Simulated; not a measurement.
# InS (model structure): what the settings do to the optical spectrum

Settings are changed, step by step, from a base run on InS (model structure). The cell was made here by substitution or stacking, whether or not such a phase is known.

Program: an electronic-structure code. Level of theory: DFT, PBE, plane-wave PAW, default files, scalar-relativistic, independent-particle optical response without local fields. Results are calculated unless marked as measured.

### 1. Set-up

The cell holds 4 atoms: 2 In and 2 S. Its edges and angles: a = 3.869 Å, b = 6.702 Å, c = 33.837 Å, α = 90.0°, β = 90.0°, γ = 30.0°. All Ga replaced by In in a single layer of GaS. Vacuum lies along c. The height across the vacuum is the one that the program set for its solve, not the one typed.

### 2. Relaxation

The structure was built or cut out here, so it is relaxed before any spectrum is computed.

This step: DFT, PBE, plane-wave PAW, default files, scalar-relativistic, relaxation.

The input, input.yaml:

```yaml
crystal:
  lattice:
    - [3.86927313, 0.0, 0.0]
    - [5.80390969, 3.35088882, 0.0]
    - [0.0, 0.0, 20.65]
  atoms:
    - { symbol: In, position: [0.0, 0.0, 0.56480998] }
    - { symbol: In, position: [0.0, 0.0, 0.43519002] }
    - { symbol: S, position: [0.0, 0.66666667, 0.6215187] }
    - { symbol: S, position: [0.0, 0.66666667, 0.3784813] }
  periodic: [true, true, false]
kpoints:
  mp_grid: { grid: [13, 13, 1] }
scf:
  occupations: { method: fermi_dirac, width: 0.05 }
hamiltonian:
  xc: pbe
  pseudopotentials: { kind: paw }
output:
  forces: true
  stress: true
relax:
  f_tol: 0.02
  max_steps: 50
  cell: {}
```

On the command line:

```
$ dft run input.yaml --threads 4 --pin off --max-ram 8192MiB --backend cpu --events-out ev --progress --plain --runs-dir out
```

Numbers of over 12 decimals in the logs are rounded to 6 here.

The log of the run:

```text
[...]
cell:  # Å, volume = 451.0671 Å³
    - [3.923345, 2.9270918767361428e-9, 0.0]
    - [5.885017, 3.397716, 0.0]
    - [0.0, 0.0, 33.83744462]
  atoms:
    - { symbol: In, position: [0.0, -3.70074342231036e-17, 0.346913] }
    - { symbol: In, position: [0.0, -3.70074342231036e-17, 0.263358] }
    - { symbol: S, position: [-4.440892098500626e-16, 0.666667, 0.381642] }
    - { symbol: S, position: [-4.440892098500626e-16, 0.666667, 0.228629] }
[key lines of the parts left out:]
SCF converged after 6 iterations
Free energy (F): -13001.944571 eV
Fermi energy:    -5.437617 eV
P = ½ c Tr σ = -0.0186 N/m
```

Wall time 23 s (4 threads of Intel Xeon 6975P-C (Granite Rapids), shared host); peak memory 0.84 GiB.

With the open boundary the program solves in a cell lengthened to 33.8 Å along the normal; volumes below are of that cell.

Step by step:

```tsv
step	energy less that of the first step (eV)	largest force component (eV/Å)	volume (Å³)
1	0.0000	0.6285	438.72
2	-0.0135	0.5579	445.69
3	-0.0764	0.2137	447.87
4	-0.0820	0.0322	451.61
5	-0.0821	0.0372	451.50
6	-0.0823	0.0022	451.07
7*	-0.0829	0.0021	451.07
```

Relaxation steps marked * repeat the geometry before them on a plane-wave basis chosen anew for their cell, so energy and pressure can jump there.

The run keeps the 12 symmetry operations that it works with, so distortions that break them were not tested.

```tsv
cell as run	before	after	change
a (Å)	3.869	3.923	+1.4 %
b (Å)	6.702	6.795	+1.4 %
```

The atoms that moved most (Å, along periodic axes as changes of fractional coordinates times the final cell, across vacuum about the mean position):

```tsv
atom	dx	dy	dz	length
S4	0.000	0.000	-0.079	0.079
S3	0.000	0.000	0.079	0.079
In1	0.000	0.000	0.075	0.075
In2	0.000	0.000	-0.075	0.075
```

The relaxation ends with a largest force component of 0.0021 eV/Å.

### 3. Spectrum

The spectrum is a sum over vertical transitions between filled and empty bands at the fixed density, so many empty bands are needed.

This step: DFT, PBE, plane-wave PAW, default files, scalar-relativistic, independent-particle optical response without local fields.

The input, input.yaml:

```yaml
crystal:
  lattice:
    - [3.9233446227, 2.9e-09, 0.0]
    - [5.8850169315, 3.3977161154, 0.0]
    - [0.0, 0.0, 20.18]
  atoms:
    - { symbol: In, position: [0.0, 0.0, 0.5700517149] }
    - { symbol: In, position: [0.0, 0.0, 0.4299482851] }
    - { symbol: S, position: [0.0, 0.6666666667, 0.6282851258] }
    - { symbol: S, position: [0.0, 0.6666666667, 0.3717148742] }
kpoints:
  mp_grid: { grid: [13, 13, 1] }
scf:
  occupations: { method: fixed }
hamiltonian:
  xc: pbe
  pseudopotentials: { kind: paw }
output:
  optics:
    e_range: [0, 12]
    de: 0.05
    sigma: 0.15
    nscf_kmesh: { grid: [24, 24, 1] }
    bands: { spectra_wanted_up_to: 12 }
```

The log of the run:

```text
[...]
Crystal: 4 atoms, lattice volume = 269.008 Å³
Basis set: ecut = 420 eV, 5311 PW (Γ)
Bands: 23, of which v1, the nominal top of the filled ones, is band 19 counted from 1 (18 counted from 0)
[...]
k-points: 21 of 169 (time reversal used)
[...]
SCF 1 converged in 9 iterations: F = -13001.944687 eV  dr2 = 1.35e-12
[...]
SCF converged after 9 iterations
Free energy (F): -13001.944687 eV
[...]
Fermi energy:    -1.588435 eV
[...]
(head of the table of spectra)
# eps_inf(xx yy zz) = 3.615437 3.615437 3.776204
# eps_inf_bands = all
# eps_inf_summed_bands(xx yy zz) = 3.561627 3.561627 3.721501
# eps_inf_completed(xx yy zz) = 3.615437 3.615437 3.776204
# k_sum = mesh_cells
# eps2_relative_error = 0.0056
# eps_inf_relative_error = 0.0037
# f_sum_n_eff(xx yy zz) = 19.638515 19.638515 19.512201 of n_electrons = 38.000000
# f_sum_n_eff_momentum_only(xx yy zz) = 19.452786 19.452786 19.372511
# n_bands = 59
# n_bands_set_by = photon_energy
# valid_up_to_ev = 17.131815
# evaluated_top_ev = 33.800000
# all_electron_strengths = true
# band_completion = completed
# lanczos_steps = 9
# wanted_up_to_ev = 12.000000
# change_inside_cells = 0.0001 (estimated)
```

The job ended after 50 s (4 threads; peak memory 1.6 GiB; 2.9 min of CPU time).

Numbers from this step:

| Quantity | Value |
| --- | --- |
| static polarisability along x | 4.200 Å |
| onset (0.5 % absorbance, or the direct gap if higher) | 2.327 eV |
| strongest absorbance peak | 4.755 eV |
| peak absorbance | 24.89 % |
| least direct gap on the mesh | 1.731 eV |
| bands summed | 59 |
| spectra valid up to | 17.13 eV |
| program's estimate of the k-sum error in Im epsilon | 0.56 % |
| electrons in the f-sum | 19.64 |

The absorbance of the free sheet, E ∥ x or y has structure finer than the step of the table below, so its rows give means over 0.5 eV, whole bins alone (the curve runs from 0 to 12 eV). Peaks (eV: height): 3.55: 12.9, 4.75: 24.9, 6.75: 21.9, 9.50: 9.61.

Table of absorbance of the free sheet, E ∥ x or y by photon energy; means over each step:

```tsv
photon energy (eV)	absorbance of the free sheet, E ∥ x or y (%)
1.5	0
2.0	0.0127
2.5	1.73
3.0	5.45
3.5	10.4
4.0	10.1
4.5	23.5
5.0	19.9
5.5	12.8
6.0	13.2
6.5	18.4
7.0	15.6
7.5	11.6
8.0	10.4
8.5	7.68
9.0	5.81
9.5	8.54
10.0	7.79
10.5	5.45
11.0	4.73
11.5	3.94
```

### 4. Functional PBEsol

The cell stays as it is, so only the potential changes with the functional.

This step: DFT, PBEsol, plane-wave PAW, default files, scalar-relativistic, independent-particle optical response without local fields.

input.yaml, as its differences from that of step 3:

```diff
@@ -15,3 +15,3 @@
 hamiltonian:
-  xc: pbe
+  xc: pbesol
   pseudopotentials: { kind: paw }
```

The log of the run:

```text
[...]
Crystal: 4 atoms, lattice volume = 269.008 Å³
Basis set: ecut = 420 eV, 5311 PW (Γ)
Bands: 23, of which v1, the nominal top of the filled ones, is band 19 counted from 1 (18 counted from 0)
[...]
k-points: 21 of 169 (time reversal used)
[...]
SCF 1 converged in 10 iterations: F = -12822.640983 eV  dr2 = 2.68e-13
[...]
SCF converged after 10 iterations
Free energy (F): -12822.640983 eV
[...]
Fermi energy:    -1.634159 eV
[...]
(head of the table of spectra)
# eps_inf(xx yy zz) = 3.704196 3.704196 3.824700
# eps_inf_bands = all
# eps_inf_summed_bands(xx yy zz) = 3.650300 3.650300 3.769929
# eps_inf_completed(xx yy zz) = 3.704196 3.704196 3.824700
# k_sum = mesh_cells
# eps2_relative_error = 0.0055
# eps_inf_relative_error = 0.0037
# f_sum_n_eff(xx yy zz) = 19.682503 19.682503 19.563433 of n_electrons = 38.000000
# f_sum_n_eff_momentum_only(xx yy zz) = 19.483290 19.483290 19.407453
# n_bands = 59
# n_bands_set_by = photon_energy
# valid_up_to_ev = 17.143020
# evaluated_top_ev = 33.750000
# all_electron_strengths = true
# band_completion = completed
# lanczos_steps = 9
# wanted_up_to_ev = 12.000000
# change_inside_cells = 0.0001 (estimated)
```

Elapsed: 81 s, on 4 threads; peak memory 1.6 GiB.

Numbers from this step:

```
static polarisability along x                         : 4.343 Å
onset (0.5 % absorbance, or the direct gap if higher) : 2.261 eV
strongest absorbance peak                             : 4.718 eV
peak absorbance                                       : 25.35 %
least direct gap on the mesh                          : 1.665 eV
spectra valid up to                                   : 17.14 eV
program's estimate of the k-sum error in Im epsilon   : 0.55 %
electrons in the f-sum                                : 19.68
```

The absorbance of the free sheet has structure finer than the step of the table below, so its rows give means over 0.5 eV, whole bins alone (the curve runs from 0 to 12 eV). Peaks (eV: height): base run 3.55: 12.9, 4.75: 24.9, 6.75: 21.9, 9.50: 9.61; functional PBEsol 3.50: 12.8, 4.70: 25.3, 6.65: 21.9, 9.45: 9.39.

The runs together. Table of absorbance of the free sheet by photon energy; means over each step:

```tsv
photon energy (eV)	base run (%)	functional PBEsol (%)
1.5	0	0
2.0	0.0127	0.0478
2.5	1.73	2.08
3.0	5.45	6.11
3.5	10.4	10.3
4.0	10.1	12.2
4.5	23.5	23.9
5.0	19.9	18.8
5.5	12.8	12.7
6.0	13.2	14.3
6.5	18.4	19.0
7.0	15.6	14.5
7.5	11.6	11.1
8.0	10.4	9.93
8.5	7.68	7.36
9.0	5.81	5.93
9.5	8.54	8.35
10.0	7.79	7.59
10.5	5.45	5.31
11.0	4.73	4.54
11.5	3.94	3.82
```

The static polarisability goes from 4.20 to 4.34 Å, the least direct gap goes from 1.73 to 1.67 eV, the onset goes from 2.33 to 2.26 eV and the strongest peak goes from 4.76 to 4.72 eV, at 1.6 times the base run's time.

### 5. Coarser mesh, 9×9×1

The spectrum is a sum over the zone, so the mesh is the first thing to converge.

This step: DFT, PBE, plane-wave PAW, default files, scalar-relativistic, independent-particle optical response without local fields.

input.yaml, as its differences from that of step 4:

```diff
@@ -15,3 +15,3 @@
 hamiltonian:
-  xc: pbesol
+  xc: pbe
   pseudopotentials: { kind: paw }
@@ -22,3 +22,3 @@
     sigma: 0.15
-    nscf_kmesh: { grid: [24, 24, 1] }
+    nscf_kmesh: { grid: [9, 9, 1] }
     bands: { spectra_wanted_up_to: 12 }
```

The log of the run:

```text
[...]
Crystal: 4 atoms, lattice volume = 269.008 Å³
Basis set: ecut = 420 eV, 5311 PW (Γ)
Bands: 23, of which v1, the nominal top of the filled ones, is band 19 counted from 1 (18 counted from 0)
[...]
k-points: 21 of 169 (time reversal used)
[...]
SCF 1 converged in 9 iterations: F = -13001.944687 eV  dr2 = 1.35e-12
[...]
SCF converged after 9 iterations
Free energy (F): -13001.944687 eV
[...]
Fermi energy:    -1.588435 eV
[...]
(head of the table of spectra)
# eps_inf(xx yy zz) = 3.615322 3.615322 3.776293
# eps_inf_bands = all
# eps_inf_summed_bands(xx yy zz) = 3.561557 3.561557 3.721535
# eps_inf_completed(xx yy zz) = 3.615322 3.615322 3.776293
# k_sum = mesh_cells
# eps2_relative_error = 0.0007
# eps_inf_relative_error = 0.0038
# f_sum_n_eff(xx yy zz) = 19.643850 19.643850 19.516208 of n_electrons = 38.000000
# f_sum_n_eff_momentum_only(xx yy zz) = 19.451039 19.451039 19.373326
# n_bands = 59
# n_bands_set_by = photon_energy
# valid_up_to_ev = 17.133291
# evaluated_top_ev = 33.850000
# all_electron_strengths = true
# band_completion = completed
# lanczos_steps = 9
# wanted_up_to_ev = 12.000000
# change_inside_cells = 0.0004 (estimated)
```

The job ended after 24 s (4 threads; peak memory 1 GiB).

Read-outs, printed or worked out from the files:

```
static polarisability along x                         : 4.200 Å
onset (0.5 % absorbance, or the direct gap if higher) : 2.327 eV
strongest absorbance peak                             : 4.755 eV
peak absorbance                                       : 24.89 %
least direct gap on the mesh                          : 1.731 eV
spectra valid up to                                   : 17.13 eV
program's estimate of the k-sum error in Im epsilon   : 0.07 %
electrons in the f-sum                                : 19.64
```

The runs together. Absorbance of the free sheet against photon energy; read off at these points:

```tsv
photon energy (eV)	base run (%)	coarser mesh, 9×9×1 (%)
2.000	7.5e-5	7.8e-5
2.250	0.133	0.133
2.500	2.06	2.06
2.750	2.71	2.71
3.000	5.65	5.65
3.250	7.98	7.98
3.500	12.2	12.2
3.550	12.9	12.9
3.750	7.46	7.46
4.000	7.10	7.09
4.250	22.4	22.4
4.500	22.5	22.5
4.750	24.9	24.9
5.000	19.7	19.7
5.250	14.4	14.4
5.500	13.0	13.0
5.750	11.4	11.4
6.000	12.1	12.1
6.250	17.7	17.6
6.500	16.7	16.8
6.750	21.9	21.9
7.000	13.8	13.8
7.250	13.6	13.7
7.500	11.4	11.4
7.750	10.3	10.2
8.000	10.6	10.5
8.250	9.80	9.79
8.500	7.47	7.47
8.750	6.19	6.20
9.000	5.48	5.48
9.250	6.67	6.67
9.500	9.61	9.61
9.750	7.68	7.68
10.000	8.08	8.07
10.250	7.19	7.20
10.500	5.00	4.99
10.750	4.85	4.85
11.000	4.82	4.81
11.250	4.53	4.53
11.500	3.78	3.78
11.750	3.66	3.65
12.000	3.21	3.21
```

The static polarisability stays at 4.20 Å, the least direct gap stays at 1.73 eV, the onset stays at 2.33 eV and the strongest peak hardly moves (4.755 to 4.755 eV), in 48 % of the base run's time.

### 6. Another setting tried

In this try the input is made faulty on purpose, to show what that does.

input.yaml, as its differences from that of step 5:

```diff
@@ -14,2 +14,3 @@
   occupations: { method: fixed }
+  max_iter: 60
 hamiltonian:
@@ -22,3 +23,4 @@
     sigma: 0.15
-    nscf_kmesh: { grid: [9, 9, 1] }
+    nscf_kmesh: { grid: [24, 24, 1] }
     bands: { spectra_wanted_up_to: 12 }
+    scheme: tetrahedron
```

The log of the run:

```text
Error: YAML parse error: error: line 26 column 5: unknown variant `tetrahedron`, expected one of fermi_dirac, gaussian, methfessel_paxton
  --> <input>:26:5
   |
24 |     nscf_kmesh: { grid: [24, 24, 1] }
25 |     bands: { spectra_wanted_up_to: 12 }
26 |     scheme: tetrahedron
   |     ^ unknown variant `tetrahedron`, expected one of fermi_dirac, gaussian, methfessel_paxton
```

Run time: 0.03 s. Hardware: 4 threads; peak memory 0.027 GiB.

The run ended with an error.

The program's message: “Error: YAML parse error: error: line 26 column 5: unknown variant `tetrahedron`, expected one of fermi_dirac, gaussian, methfessel_paxton”

The change that led to it: output.optics.scheme = "tetrahedron".

The base run's input doesn't have this fault.

### 7. Spin-orbit coupling

Does spin-orbit coupling matter here? It needs spinor wave functions, so it costs several times more.

This step: DFT, PBE, plane-wave PAW, default files, with spin-orbit coupling, independent-particle optical response without local fields.

input.yaml, as its differences from that of step 6:

```diff
@@ -14,6 +14,8 @@
   occupations: { method: fixed }
-  max_iter: 60
 hamiltonian:
   xc: pbe
-  pseudopotentials: { kind: paw }
+  pseudopotentials: { kind: paw_fr }
+magnetization:
+  noncollinear: true
+  spin_orbit: true
 output:
@@ -25,2 +27 @@
     bands: { spectra_wanted_up_to: 12 }
-    scheme: tetrahedron
```

The log of the run:

```text
[...]
Crystal: 4 atoms, lattice volume = 269.008 Å³
Basis set: ecut = 420 eV, 5311 PW (Γ)
Bands: 46, of which v1, the nominal top of the filled ones, is band 38 counted from 1 (37 counted from 0)
[...]
k-points: 21 of 169 (time reversal used)
[...]
SCF 1 converged in 12 iterations: F = -13005.795756 eV  dr2 = 2.52e-12
[...]
SCF converged after 12 iterations
Magnetization: |M| = 0.0000 μB,  M = (+0.0000, +0.0000, +0.0000) μB
[...]
Free energy (F): -13005.795756 eV
[...]
Fermi energy:    -1.587760 eV
[...]
(head of the table of spectra)
# eps_inf(xx yy zz) = 3.616342 3.616342 3.769576
# eps_inf_bands = all
# eps_inf_summed_bands(xx yy zz) = 3.562136 3.562136 3.714436
# eps_inf_completed(xx yy zz) = 3.616342 3.616342 3.769576
# k_sum = mesh_cells
# eps2_relative_error = 0.0057
# eps_inf_relative_error = 0.0037
# f_sum_n_eff(xx yy zz) = 19.593681 19.593681 19.461843 of n_electrons = 38.000000
# f_sum_n_eff_momentum_only(xx yy zz) = 19.410042 19.410042 19.330939
# n_bands = 117
# n_bands_set_by = photon_energy
# valid_up_to_ev = 17.132249
# evaluated_top_ev = 34.050000
# all_electron_strengths = true
# band_completion = completed
# lanczos_steps = 9
# wanted_up_to_ev = 12.000000
# change_inside_cells = 0.0001 (estimated)
```

It took 6.9 min on 4 threads; peak memory 4.3 GiB; 17 min of CPU time.

Read-outs, printed or worked out from the files:

* static polarisability along x: 4.202 Å
* onset (0.5 % absorbance, or the direct gap if higher): 2.324 eV
* strongest absorbance peak: 4.758 eV
* peak absorbance: 24.95 %
* least direct gap on the mesh: 1.729 eV
* bands summed: 117
* program's estimate of the k-sum error in Im epsilon: 0.57 %
* electrons in the f-sum: 19.59

(Continued in part 2 of 2.)

[Logs are printed without paths, hosts, clocks, repeated set-up lines and the standing remarks that a program may print on its own settings, such as how far it seeks lower states.]

[Hosts, paths, dates, database ids (printed as entryN), source tags and the programs' standing remarks are cut or masked in the printed files.]
